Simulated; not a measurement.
# SiO2 (P3_121): V_O, q = +1

How does the lattice of SiO2 (P3_121) respond to V_O at charge +1, and which states lie at the filling edge? The model is a cell of 54 host atoms with 1 O taken out.

Calculated with an electronic-structure code; plane-wave PAW DFT, r2SCAN; relaxation and single points of a defect supercell at fixed charge in a uniform background.

### Step 1. Set-up

The cell holds 53 atoms: 18 Si and 35 O. Its edges and angles: a = 8.524 Å, b = 8.524 Å, c = 10.833 Å, α = 90.0°, β = 90.0°, γ = 120.0°. It derives from SiO2 (space group P3_121). Nearest the centre at fractional (0.481, 0.375, 0.559): Si29 at 1.61 Å, Si35 at 1.62 Å, O46 at 2.62 Å, O45 at 2.62 Å, O26 at 2.62 Å, O49 at 2.64 Å, O42 at 2.65 Å, O10 at 2.65 Å. The cell carries charge +1.

The host's dielectric constants go in as inputs: (2.49, 2.49, 2.52) for the electrons alone, (4.64, 4.64, 4.86) with the ions, computed on the host (DFPT, PBEsol, on the r2SCAN cell), and a cell off the functional's own equilibrium shifts the ionic part.

The cell's shortest repeat is 8.5 Å.

Spin is on, and the cell's moment is fixed at 1 μB.

### Step 2. Relaxation, r2SCAN

Each atom starts 0.05 Å or so off its site in a random direction. Forces are taken at one point at (¼, ¼, ¼). The cell holds 1 electron fewer than the neutral one, with a uniform background that keeps it neutral on the whole. The electron count is odd, so at least one spin is unpaired; this run locks the moment at 1 μB.

Contents of qp1_M1.relax/input.yaml:

```yaml
crystal:
  lattice:
    - [7.3816531, 4.2617994, 0.0]
    - [-7.3816531, 4.2617994, 0.0]
    - [0.0, 0.0, 10.83306953]
  atoms:
    - { symbol: Si, position: [0.02068581, 0.51034291, 0.0] }
    - { symbol: Si, position: [0.35401914, 0.17700957, 0.0] }
    - { symbol: Si, position: [0.68735248, 0.84367624, 0.0] }
    - { symbol: Si, position: [0.15632376, 0.31264752, 0.33333333] }
    - { symbol: Si, position: [0.48965709, 0.97931419, 0.33333333] }
    - { symbol: Si, position: [0.82299043, 0.64598086, 0.33333333] }
    - { symbol: Si, position: [0.15632376, 0.84367624, 0.16666667] }
    - { symbol: Si, position: [0.48965709, 0.51034291, 0.16666667] }
    - { symbol: Si, position: [0.82299043, 0.17700957, 0.16666667] }
    - { symbol: O, position: [0.22741702, 0.18579598, 0.39229212] }
    - { symbol: O, position: [0.56075035, 0.85246265, 0.39229212] }
    - { symbol: O, position: [0.89408368, 0.51912931, 0.39229212] }
    - { symbol: O, position: [0.14753735, 0.7082877, 0.05895878] }
    - { symbol: O, position: [0.48087069, 0.37495437, 0.05895878] }
    - { symbol: O, position: [0.81420402, 0.04162103, 0.05895878] }
    - { symbol: O, position: [0.2917123, 0.43924965, 0.22562545] }
    - { symbol: O, position: [0.62504563, 0.10591632, 0.22562545] }
    - { symbol: O, position: [0.95837897, 0.77258298, 0.22562545] }
    - { symbol: O, position: [0.22741702, 0.04162103, 0.10770788] }
    - { symbol: O, position: [0.56075035, 0.7082877, 0.10770788] }
    - { symbol: O, position: [0.89408368, 0.37495437, 0.10770788] }
    - { symbol: O, position: [0.2917123, 0.85246265, 0.27437455] }
    - { symbol: O, position: [0.62504563, 0.51912931, 0.27437455] }
    - { symbol: O, position: [0.95837897, 0.18579598, 0.27437455] }
    - { symbol: O, position: [0.14753735, 0.43924965, 0.44104122] }
    - { symbol: O, position: [0.48087069, 0.10591632, 0.44104122] }
    - { symbol: O, position: [0.81420402, 0.77258298, 0.44104122] }
    - { symbol: Si, position: [0.02068581, 0.51034291, 0.5] }
    - { symbol: Si, position: [0.35401914, 0.17700957, 0.5] }
    - { symbol: Si, position: [0.68735248, 0.84367624, 0.5] }
    - { symbol: Si, position: [0.15632376, 0.31264752, 0.83333333] }
    - { symbol: Si, position: [0.48965709, 0.97931419, 0.83333333] }
    - { symbol: Si, position: [0.82299043, 0.64598086, 0.83333333] }
    - { symbol: Si, position: [0.15632376, 0.84367624, 0.66666667] }
    - { symbol: Si, position: [0.48965709, 0.51034291, 0.66666667] }
    - { symbol: Si, position: [0.82299043, 0.17700957, 0.66666667] }
    - { symbol: O, position: [0.22741702, 0.18579598, 0.89229212] }
    - { symbol: O, position: [0.56075035, 0.85246265, 0.89229212] }
    - { symbol: O, position: [0.89408368, 0.51912931, 0.89229212] }
    - { symbol: O, position: [0.14753735, 0.7082877, 0.55895878] }
    - { symbol: O, position: [0.81420402, 0.04162103, 0.55895878] }
    - { symbol: O, position: [0.2917123, 0.43924965, 0.72562545] }
    - { symbol: O, position: [0.62504563, 0.10591632, 0.72562545] }
    - { symbol: O, position: [0.95837897, 0.77258298, 0.72562545] }
    - { symbol: O, position: [0.22741702, 0.04162103, 0.60770788] }
    - { symbol: O, position: [0.56075035, 0.7082877, 0.60770788] }
    - { symbol: O, position: [0.89408368, 0.37495437, 0.60770788] }
    - { symbol: O, position: [0.2917123, 0.85246265, 0.77437455] }
    - { symbol: O, position: [0.62504563, 0.51912931, 0.77437455] }
    - { symbol: O, position: [0.95837897, 0.18579598, 0.77437455] }
    - { symbol: O, position: [0.14753735, 0.43924965, 0.94104122] }
    - { symbol: O, position: [0.48087069, 0.10591632, 0.94104122] }
    - { symbol: O, position: [0.81420402, 0.77258298, 0.94104122] }
  host:
    repeats: [1, 1, 2]
    atoms:
      - { symbol: Si, position: [0.02068581, 0.51034291, 0.0] }
      - { symbol: Si, position: [0.35401914, 0.17700957, 0.0] }
      # ... 25 more atoms of the perfect host
total_charge: 1
basis:
  ecutwfc: 500
  xc_grid: 2
hamiltonian:
  xc: r2scan
  pseudopotentials: { kind: paw, paw: { folder: soft_1 } }
kpoints:
  mp_grid: { grid: [1, 1, 1], shift: [0.25, 0.25, 0.25] }
magnetization:
  spin_polarized: true
  initial_magnetization: 1
  spin_locking: { lock_magnetization: hard }
scf:
  occupations: { method: fixed }
  max_iter: 60
output:
  forces: true
  charged_corrections:
    epsilon: [2.49, 2.49, 2.52]
    static_epsilon: [4.64, 4.64, 4.86]
    defect_position: [0.480871, 0.374954, 0.558959]
relax:
  f_tol: 0.02
  max_steps: 80
  random_displacement: { amplitude: 0.05, seed: 807 }
checkpoint:
  write: "../qp1_M1.relax.run"
  compress: false
  write_wavefunctions: true
  write_every: 100000
```

The run is started by

```sh
> dft run input.yaml --threads 4 --pin off --max-ram 7536MiB --backend cpu --events-out ev --progress --plain --runs-dir out
```

Numbers of over 12 decimals in the logs are rounded to 6 here.

The program printed:

```text
[... repeated set-up lines and file paths are left out, and long positions are rounded to six places ...]
Warning: This run holds its total moment fixed (magnetization.spin_locking.lock_magnetization: hard) and mixes its density by anderson or broyden (scf.mixing.algorithm, typed or taken by auto). [...]
Engine: dft, aarch64-unknown-linux-gnu
Pseudopotentials: kind: paw
Pseudopotential: Si, paw, valence charge 4, recommended cutoff 500 eV (meta_gga), soft_1/Si.paw
Pseudopotential: O, paw, valence charge 6, recommended cutoff 500 eV (meta_gga), soft_1/O.paw
Functional definition: r2SCAN
  parameter k0 = 0.174
  parameter k1 = 0.065
  parameter a1 = 4.9479
  exchange = r2scan_x(k0 = k0, k1 = k1, a1 = a1)
  correlation = r2scan_c
Crystal: 53 atoms, lattice volume = 681.598 Å³
Basis set: ecut = 500 eV, 17319 PW (Γ), exchange–correlation on 128×128×160 points (8 copies of the dense FFT grid, shifted against one another)
Bands: 194, of which v1, the nominal top of the filled ones, is band 141 counted from 1 (140 counted from 0)
Symmetry: 1 space group operations
k-points: 1
Non-local potential: Si, projectors of the file, l = 0: 2, l = 1: 2, l = 2: 1
Non-local potential: O, projectors of the file, l = 0: 2, l = 1: 2, l = 2: 1
PAW form: soft (Blöchl's): semilocal exchange-correlation on the pseudo side does not see the compensation charge
PAW frozen core: Si, regenerated for the run's functional (the file was generated under x = pbe(κ = 0.804, μ = 0.219515), c = pbe(β = 0.066725))
PAW frozen core: O, regenerated for the run's functional (the file was generated under x = pbe(κ = 0.804, μ = 0.219515), c = pbe(β = 0.066725))
PAW one-centre angular grid: Si, 302 points (default); XC on 160 Gauss nodes
PAW one-centre angular grid: O, 302 points (default); XC on 160 Gauss nodes
Initial density: superposition of atomic densities (chi_scale 0.1, normalization cell, long waves kept (reshape's long-wave potential 0.21 eV rms))
Starting moments: Σ|m| = 1 μB on 53 of 53 sites
Initial wavefunctions: pseudopotential atomic-orbital guess
Functional: x = r2scan, c = r2scan; τ floored in thin density (d = 2e-4 eV/Å³)
SCF iter   1: F=—  HF=-31496.065650 eV  |F-HF|=—  |Δ(HF+E_count)|=         —  Δρ=6.88e-2 (↑6.71e-2 ↓6.88e-2)  dr2=1.16e2  dr2_τ=3.14e0  dr2_m=1.32e-1  M=1.000 μB ∫|m|=1.044 μB  β_m=1.20  ethr=3.10e-3  ⟨swp⟩=5.0  Hψ=1288  notcnv=0  defer=102
preconditioner: auto → Resta (q_TF=auto, 2.354 Å⁻¹)  ε∞=2.6  [insulator: Δε(μ)=3.417 eV  Ē_g=19.081 eV  n_scr=158 (ndim 8)  ℏωp=23.8 eV  f_vac=0.005  ε∞_Penn≈2.6]
spin=Collinear: Resta preconditioning applied to the charge; magnetization (m = ρ↑ − ρ↓) channel mixes plain (no charge-response kernel on spin).
SCF iter   2: F=—  HF=-31472.576266 eV  |F-HF|=—  |Δ(HF+E_count)|=    2.35e1  Δρ=3.28e-2 (↑3.28e-2 ↓3.22e-2)  dr2=2.83e1  dr2_τ=3.37e-1  dr2_m=3.10e-3  M=1.000 μB ∫|m|=1.201 μB  β_m=1.20  ethr=3.10e-3  ⟨swp⟩=3.5  Hψ=704  notcnv=0  defer=102  κ⁻¹=1.0e0(r=1)
SCF iter   3: F=—  HF=-31470.203375 eV  |F-HF|=—  |Δ(HF+E_count)|=    2.37e0  Δρ=1.66e-2 (↑1.66e-2 ↓1.63e-2)  dr2=3.61e0  dr2_τ=6.75e-2  dr2_m=6.79e-3  M=1.000 μB ∫|m|=1.089 μB  β_m=1.20  ethr=3.10e-3  ⟨swp⟩=3.5  Hψ=637  notcnv=0  defer=102  κ⁻¹=4.7e-2(r=2)
SCF iter   4: F=—  HF=-31470.635202 eV  |F-HF|=—  |Δ(HF+E_count)|=   4.32e-1  Δρ=1.05e-2 (↑1.02e-2 ↓1.05e-2)  dr2=1.23e0  dr2_τ=2.95e-2  dr2_m=2.54e-3  M=1.000 μB ∫|m|=1.097 μB  β_m=1.20  ethr=1.28e-3  ⟨swp⟩=3.0  Hψ=413  notcnv=0  defer=103  κ⁻¹=7.1e-3(r=3)
SCF iter   5: F=—  HF=-31470.848241 eV  |F-HF|=—  |Δ(HF+E_count)|=   2.13e-1  Δρ=1.35e-3 (↑1.35e-3 ↓1.31e-3)  dr2=3.80e-2  dr2_τ=7.62e-4  dr2_m=1.49e-3  M=1.000 μB ∫|m|=1.109 μB  β_m=1.20  ethr=4.38e-4  ⟨swp⟩=3.0  Hψ=475  notcnv=0  defer=103  κ⁻¹=6.3e-4(r=4)
SCF iter   6: F=—  HF=-31470.863783 eV  |F-HF|=—  |Δ(HF+E_count)|=   1.55e-2  Δρ=9.15e-4 (↑8.67e-4 ↓9.15e-4)  dr2=1.39e-2  dr2_τ=3.55e-4  dr2_m=5.23e-5  M=1.000 μB ∫|m|=1.080 μB  β_m=1.20  ethr=1.35e-5  ⟨swp⟩=3.5  Hψ=544  notcnv=0  defer=103  κ⁻¹=7.3e-5(r=5)
SCF iter   7: F=—  HF=-31470.872152 eV  |F-HF|=—  |Δ(HF+E_count)|=   8.37e-3  Δρ=3.64e-4 (↑3.64e-4 ↓3.54e-4)  dr2=2.02e-3  dr2_τ=5.34e-5  dr2_m=5.73e-5  M=1.000 μB ∫|m|=1.078 μB  β_m=1.20  ethr=4.96e-6  ⟨swp⟩=3.0  Hψ=507  notcnv=0  defer=103  κ⁻¹=1.9e-5(r=6)
SCF iter   8: F=—  HF=-31470.874350 eV  |F-HF|=—  |Δ(HF+E_count)|=   2.20e-3  Δρ=1.42e-4 (↑1.42e-4 ↓1.36e-4)  dr2=3.30e-4  dr2_τ=6.95e-6  dr2_m=5.39e-6  M=1.000 μB ∫|m|=1.078 μB  β_m=1.20  ethr=7.19e-7  ⟨swp⟩=2.5  Hψ=638  notcnv=0  defer=103  κ⁻¹=6.4e-6(r=7)
SCF iter   9: F=—  HF=-31470.874621 eV  |F-HF|=—  |Δ(HF+E_count)|=   2.71e-4  Δρ=6.87e-5 (↑6.87e-5 ↓6.61e-5)  dr2=8.03e-5  dr2_τ=1.57e-6  dr2_m=1.22e-6  M=1.000 μB ∫|m|=1.079 μB  β_m=1.20  ethr=1.17e-7  ⟨swp⟩=2.5  Hψ=585  notcnv=0  defer=103  κ⁻¹=5.8e-7(r=8)
SCF iter  10: F=—  HF=-31470.874679 eV  |F-HF|=—  |Δ(HF+E_count)|=   5.79e-5  Δρ=2.80e-5 (↑2.65e-5 ↓2.80e-5)  dr2=1.27e-5  dr2_τ=2.91e-7  dr2_m=2.71e-7  M=1.000 μB ∫|m|=1.078 μB  β_m=1.20  ethr=2.86e-8  ⟨swp⟩=3.0  Hψ=634  notcnv=0  defer=103  κ⁻¹=6.6e-7(r=8)
SCF iter  11: F=—  HF=-31470.874691 eV  |F-HF|=—  |Δ(HF+E_count)|=   1.16e-5  Δρ=1.21e-5 (↑1.07e-5 ↓1.21e-5)  dr2=2.01e-6  dr2_τ=6.42e-8  dr2_m=7.61e-8  M=1.000 μB ∫|m|=1.077 μB  β_m=1.20  ethr=3.56e-9  ⟨swp⟩=4.0  Hψ=1148  notcnv=0  κ⁻¹=9.2e-7(r=8)
SCF iter  12: F=-31470.874693 eV  HF=-31470.874693 eV  |F-HF|=7.04e-7  |Δ(HF+E_count)|=   2.18e-6  Δρ=6.44e-6 (↑6.44e-6 ↓6.08e-6)  dr2=6.54e-7  dr2_τ=1.64e-8  dr2_m=3.68e-9  M=1.000 μB ∫|m|=1.078 μB  ethr=7.16e-10  ⟨swp⟩=3.0  Hψ=814  notcnv=0
SCF 1 converged in 12 iterations: F = -31470.874693 eV  dr2 = 6.54e-7
  greatest PAW one-centre occupation: 0.875 electrons in one spin orbital (limit 2), on the O atom at site 45 (counted from 0), in its partial waves of l = 0
relax step   1: F+E_penalty+E_count = -31470.87469349 eV  Δ(F+E_penalty+E_count) = +0.000e0 eV  max|allowed force component| = 4.319e0 eV/Å  Δτ_max = 0.0000 Å  (12 SCF iters, dr2 threshold 1.00e-5 eV, accepted)
[... the SCF cycles and remarks between the steps are left out from here to the last step ...]
relax step   2: F+E_penalty+E_count = -31472.18940759 eV  Δ(F+E_penalty+E_count) = -1.315e0 eV  max|allowed force component| = 2.678e0 eV/Å  Δτ_max = 0.0477 Å  (7 SCF iters, dr2 threshold 1.00e-4 eV, accepted)
relax step   3: F+E_penalty+E_count = -31473.17922049 eV  Δ(F+E_penalty+E_count) = -9.898e-1 eV  max|allowed force component| = 7.327e-1 eV/Å  Δτ_max = 0.2000 Å  (8 SCF iters, dr2 threshold 1.00e-4 eV, accepted)
[...]
SCF iter   2: F=—  HF=-31473.274849 eV  |F-HF|=—  |Δ(HF+E_count)|=   1.82e-4  Δρ=9.57e-5 (↑9.53e-5 ↓9.57e-5)  dr2=1.89e-4  dr2_τ=1.61e-6  dr2_m=3.76e-8  M=1.000 μB ∫|m|=1.069 μB  β_m=1.20  ethr=1.03e-7  ⟨swp⟩=2.0  Hψ=689  notcnv=0  defer=103  κ⁻¹=1.0e0(r=1)
SCF iter   3: F=—  HF=-31473.274806 eV  |F-HF|=—  |Δ(HF+E_count)|=   4.33e-5  Δρ=3.66e-5 (↑3.66e-5 ↓3.60e-5)  dr2=2.44e-5  dr2_τ=7.72e-7  dr2_m=6.91e-8  M=1.000 μB ∫|m|=1.069 μB  β_m=1.20  ethr=6.73e-8  ⟨swp⟩=2.5  Hψ=539  notcnv=0  defer=95  κ⁻¹=1.0e-1(r=2)
SCF iter   4: F=—  HF=-31473.275209 eV  |F-HF|=—  |Δ(HF+E_count)|=   4.04e-4  Δρ=1.69e-5 (↑1.69e-5 ↓1.66e-5)  dr2=3.43e-6  dr2_τ=6.83e-8  dr2_m=8.72e-9  M=1.000 μB ∫|m|=1.069 μB  β_m=1.20  ethr=8.67e-9  ⟨swp⟩=2.0  Hψ=551  notcnv=0  defer=95  κ⁻¹=9.7e-4(r=3)
SCF iter   5: F=—  HF=-31473.275210 eV  |F-HF|=—  |Δ(HF+E_count)|=   9.89e-7  Δρ=7.20e-6 (↑6.66e-6 ↓7.20e-6)  dr2=6.65e-7  dr2_τ=1.43e-8  dr2_m=8.81e-9  M=1.000 μB ∫|m|=1.069 μB  β_m=1.20  ethr=1.22e-9  ⟨swp⟩=2.5  Hψ=543  notcnv=0  defer=95  κ⁻¹=3.9e-4(r=4)
SCF iter   6: F=—  HF=-31473.275211 eV  |F-HF|=—  |Δ(HF+E_count)|=   2.95e-7  Δρ=2.16e-6 (↑2.03e-6 ↓2.16e-6)  dr2=8.19e-8  dr2_τ=1.56e-9  dr2_m=2.23e-9  M=1.000 μB ∫|m|=1.069 μB  β_m=1.20  ethr=3.56e-11  ⟨swp⟩=2.5  Hψ=1361  notcnv=0  κ⁻¹=1.0e-4(r=5)
SCF iter   7: F=-31473.275211 eV  HF=-31473.275211 eV  |F-HF|=2.19e-8  |Δ(HF+E_count)|=   5.89e-8  Δρ=1.07e-6 (↑1.07e-6 ↓1.06e-6)  dr2=2.28e-8  dr2_τ=4.71e-10  dr2_m=1.17e-10  M=1.000 μB ∫|m|=1.069 μB  ethr=2.91e-11  ⟨swp⟩=4.5  Hψ=1102  notcnv=0
SCF 9 converged in 7 iterations: F = -31473.275211 eV  dr2 = 2.28e-8
relax step   9: F+E_penalty+E_count = -31473.27521073 eV  Δ(F+E_penalty+E_count) = -8.153e-5 eV  max|allowed force component| = 5.179e-3 eV/Å  Δτ_max = 0.0032 Å  (7 SCF iters, accepted)
NSCF: frozen V_eff on 1 k-points
the band table was solved once a step of the walk had ended and its energy, with any forces and stress, was formed, with the checks that follow a solve (2217 applications of the Hamiltonian). They found nothing against the state; [...]
iter 1 solved again at ethr=8.11e-12 eV; its pass at ethr=3.10e-3 eV (dr2=2.28e-8 eV) is discarded
SCF iter   1: F=—  HF=-31473.275211 eV  |F-HF|=—  |Δ(HF+E_count)|=         —  Δρ=1.07e-6 (↑1.07e-6 ↓1.06e-6)  dr2=2.28e-8  dr2_τ=4.70e-10  dr2_m=1.17e-10  M=1.000 μB ∫|m|=1.069 μB  β_m=1.20  ethr=8.11e-12  ⟨swp⟩=1.0  Hψ=1084  notcnv=0
SCF iter   2: F=-31473.275211 eV  HF=-31473.275211 eV  |F-HF|=1.40e-8  |Δ(HF+E_count)|=   1.03e-8  Δρ=7.84e-7 (↑7.78e-7 ↓7.84e-7)  dr2=1.34e-8  dr2_τ=2.26e-10  dr2_m=6.96e-12  M=1.000 μB ∫|m|=1.069 μB  ethr=8.11e-12  ⟨swp⟩=2.5  Hψ=782  notcnv=0
SCF 10 converged in 2 iterations: F = -31473.275211 eV  dr2 = 1.34e-8
NSCF: frozen V_eff on 1 k-points
the band table was solved once a step of the walk had ended and its energy, with any forces and stress, was formed, with the checks that follow a solve (1456 applications of the Hamiltonian). They found nothing against the state; [...]
SCF converged after 2 iterations
Stability not checked: this state was not tested for a lower state beside it, because the mixer in use, unlike msr1, does not test its closes by its own steps (another_mixer; see scf.mixing.algorithm and scf.lower_state_search)
Magnetization: 1.0000 μB (141.0000 up, 140.0000 down)
Absolute magnetization: 1.0735 μB (∫|ρ↑−ρ↓|, with the PAW one-centre terms)
Spin contamination: 0.0029 ħ² per cell (⟨S²⟩ above its minimum at these occupations)
Per-site moments (μB) at R_I (Å): [(5.031162830692055e-5, 0.666466), (-5.263700150375698e-6, 0.664956), (5.3193419535546466e-6, 0.665407), [... 50 left out ...]
Free energy (F): -31473.275211 eV
Harris-Foulkes:  -31473.275211 eV  (|F-HF|=1.40e-8)
Internal energy: -31473.275211 eV  (E = F + TS)
E sigma→0 (E₀):  -31473.275211 eV
Fermi energy:    2.619751 (↑ 2.619751, ↓ 1.930630) eV
--- Per-component energies (eV) ---
  E_band       = -1453.597679
  E_kinetic    = 6858.778660
  E_local      = -17443.196894  (includes V_loc(G=0)·N_el)
  E_nonlocal   = 2188.430795
  E_hartree    = 6430.213425
  E_xc         = -3457.895655
  E_vxc        = -4547.951222  (∫ρ·V_xc dr)
  E_paw        = -15136.034225  (= ΣΔE_a)
  E_vpaw       = -1654.667149  (= ΣTr[D̂ρ^β])
  E_aug_tail   = 0.009947  (compensation charges beyond the density's cutoff)
  E_vtau       = 284.571943  (kinetic-family band-sum trace: ∫τ·v_τ [+ j·A + Jᵃ·Aᵃ] dr)
  E_ewald      = -10911.087529
  E_core_change = -2.493735  (= ΣΔE_core)
  E_smearing   = -0.000000  (= −TS)
  E_closure    = -0.000000  (closes the sum)
  E_deformation_potential = 11.705615  (in the stress; not in F)
  Σ components = -31473.275211   (vs F -31473.275211, Δ=0.00e0)
--- Forces (eV/Å), atoms counted from 1 ---
  atom   1  Si    -0.00100568     0.00013728    -0.00196206
  atom   2  Si    -0.00088831    -0.00017290    -0.00212817
  [... 7 atoms left out ...]
  atom  10  O      0.00085084     0.00310064     0.00261772
  [... 12 atoms left out ...]
  atom  23  O      0.00014858     0.00183969     0.00131603
  [... 1 atom left out ...]
  atom  25  O     -0.00003480    -0.00042444    -0.00059394
  atom  26  O     -0.00378299    -0.00011410     0.00242367
  [... 2 atoms left out ...]
  atom  29  Si     0.00306810    -0.00495296    -0.00028457
  [... 5 atoms left out ...]
  atom  35  Si    -0.00186852     0.00110388     0.00285562
  [... 6 atoms left out ...]
  atom  42  O     -0.00175982    -0.00391032    -0.00060422
  [... 2 atoms left out ...]
  atom  45  O     -0.00111632     0.00443676     0.00068167
  atom  46  O      0.00018493    -0.00088332    -0.00304537
  [... 2 atoms left out ...]
  atom  49  O      0.00229608    -0.00329185    -0.00132304
  [... 4 atoms left out ...]
  max |Σ_I F_I| component: 1.37e-3 eV/Å
--- Charged-cell corrections in eV (Makov–Payne, q = +1.000 e, ε = [4.640, 4.640, 4.860]) ---
  F (periodic)     = -31473.275211  (uncorrected; the corrections below are reported, never added to it)
  E_corr1          = +0.482104  (monopole, q²α_M/2ε̄L, of the cell on which ε is isotropic)
  F Makov-Payne    = -31472.793107  (F + E_corr1; no measured alignment; for a localised charge, not one spread in a band: unchecked)
  no potential alignment in this run, which stands beside a crystal: run the host's input off dft write-host-input, and read the two finished runs by dft place-levels (neither reads a slab, a wire or a sheet, whose cell leaves a vacuum)
--- Band table (eV) ---
  k-point 0 ↑: bands = ["-18.3617", "-18.2597", "-18.0745", "-18.0349", [... 186 left out ...] "14.6297", "14.6618", "14.8193", "14.8590"]
  k-point 0 ↓: bands = ["-18.3137", "-18.1915", "-18.0543", "-18.0166", [... 186 left out ...] "14.6516", "14.7042", "14.8520", "14.8863"]
--- Relaxed structure (9 steps of the walk, 9 accepted, 0 SCFs on fresh bases) ---
  F+E_penalty+E_count = -31473.27521073 eV   max|allowed force component| = 5.179e-3 eV/Å
  atoms:
    - { symbol: Si, position: [0.031161, 0.514454, -0.000865] }
    - { symbol: Si, position: [0.353492, 0.178127, 0.001496] }
    [... 7 atoms left out ...]
    - { symbol: O, position: [0.238798, 0.210580, 0.402125] }
    [... 12 atoms left out ...]
    - { symbol: O, position: [0.619686, 0.522533, 0.275945] }
    [... 1 atom left out ...]
    - { symbol: O, position: [0.147236, 0.452283, 0.436820] }
    - { symbol: O, position: [0.488044, 0.119324, 0.443387] }
    [... 2 atoms left out ...]
    - { symbol: Si, position: [0.348949, 0.171108, 0.502918] }
    [... 5 atoms left out ...]
    - { symbol: Si, position: [0.486434, 0.498622, 0.668019] }
    [... 6 atoms left out ...]
    - { symbol: O, position: [0.285884, 0.422054, 0.717328] }
    [... 2 atoms left out ...]
    - { symbol: O, position: [0.228764, 0.044580, 0.613134] }
    - { symbol: O, position: [0.554198, 0.669776, 0.581846] }
    [... 2 atoms left out ...]
    - { symbol: O, position: [0.626754, 0.506032, 0.768074] }
    [... 4 atoms left out ...]
```

It took 2.8 min on 4 threads of Arm Neoverse V2, shared host; peak memory 2.2 GiB; 11 min of CPU time.

(Continued in part 2 of 2.)

[Logs are printed without paths, hosts, clocks, repeated set-up lines and the standing remarks that a program may print on its own settings, such as how far it seeks lower states.]

[Hosts, paths, dates, database ids (printed as entryN), source tags and the programs' standing remarks are cut or masked in the printed files.]

[A defect's name tells the site on which it was built; relaxed atoms can leave that site.]

[For some hosts the program warned that the k-mesh of the response run may be too coarse for force constants and the static dielectric constant; such warnings are not shown here.]
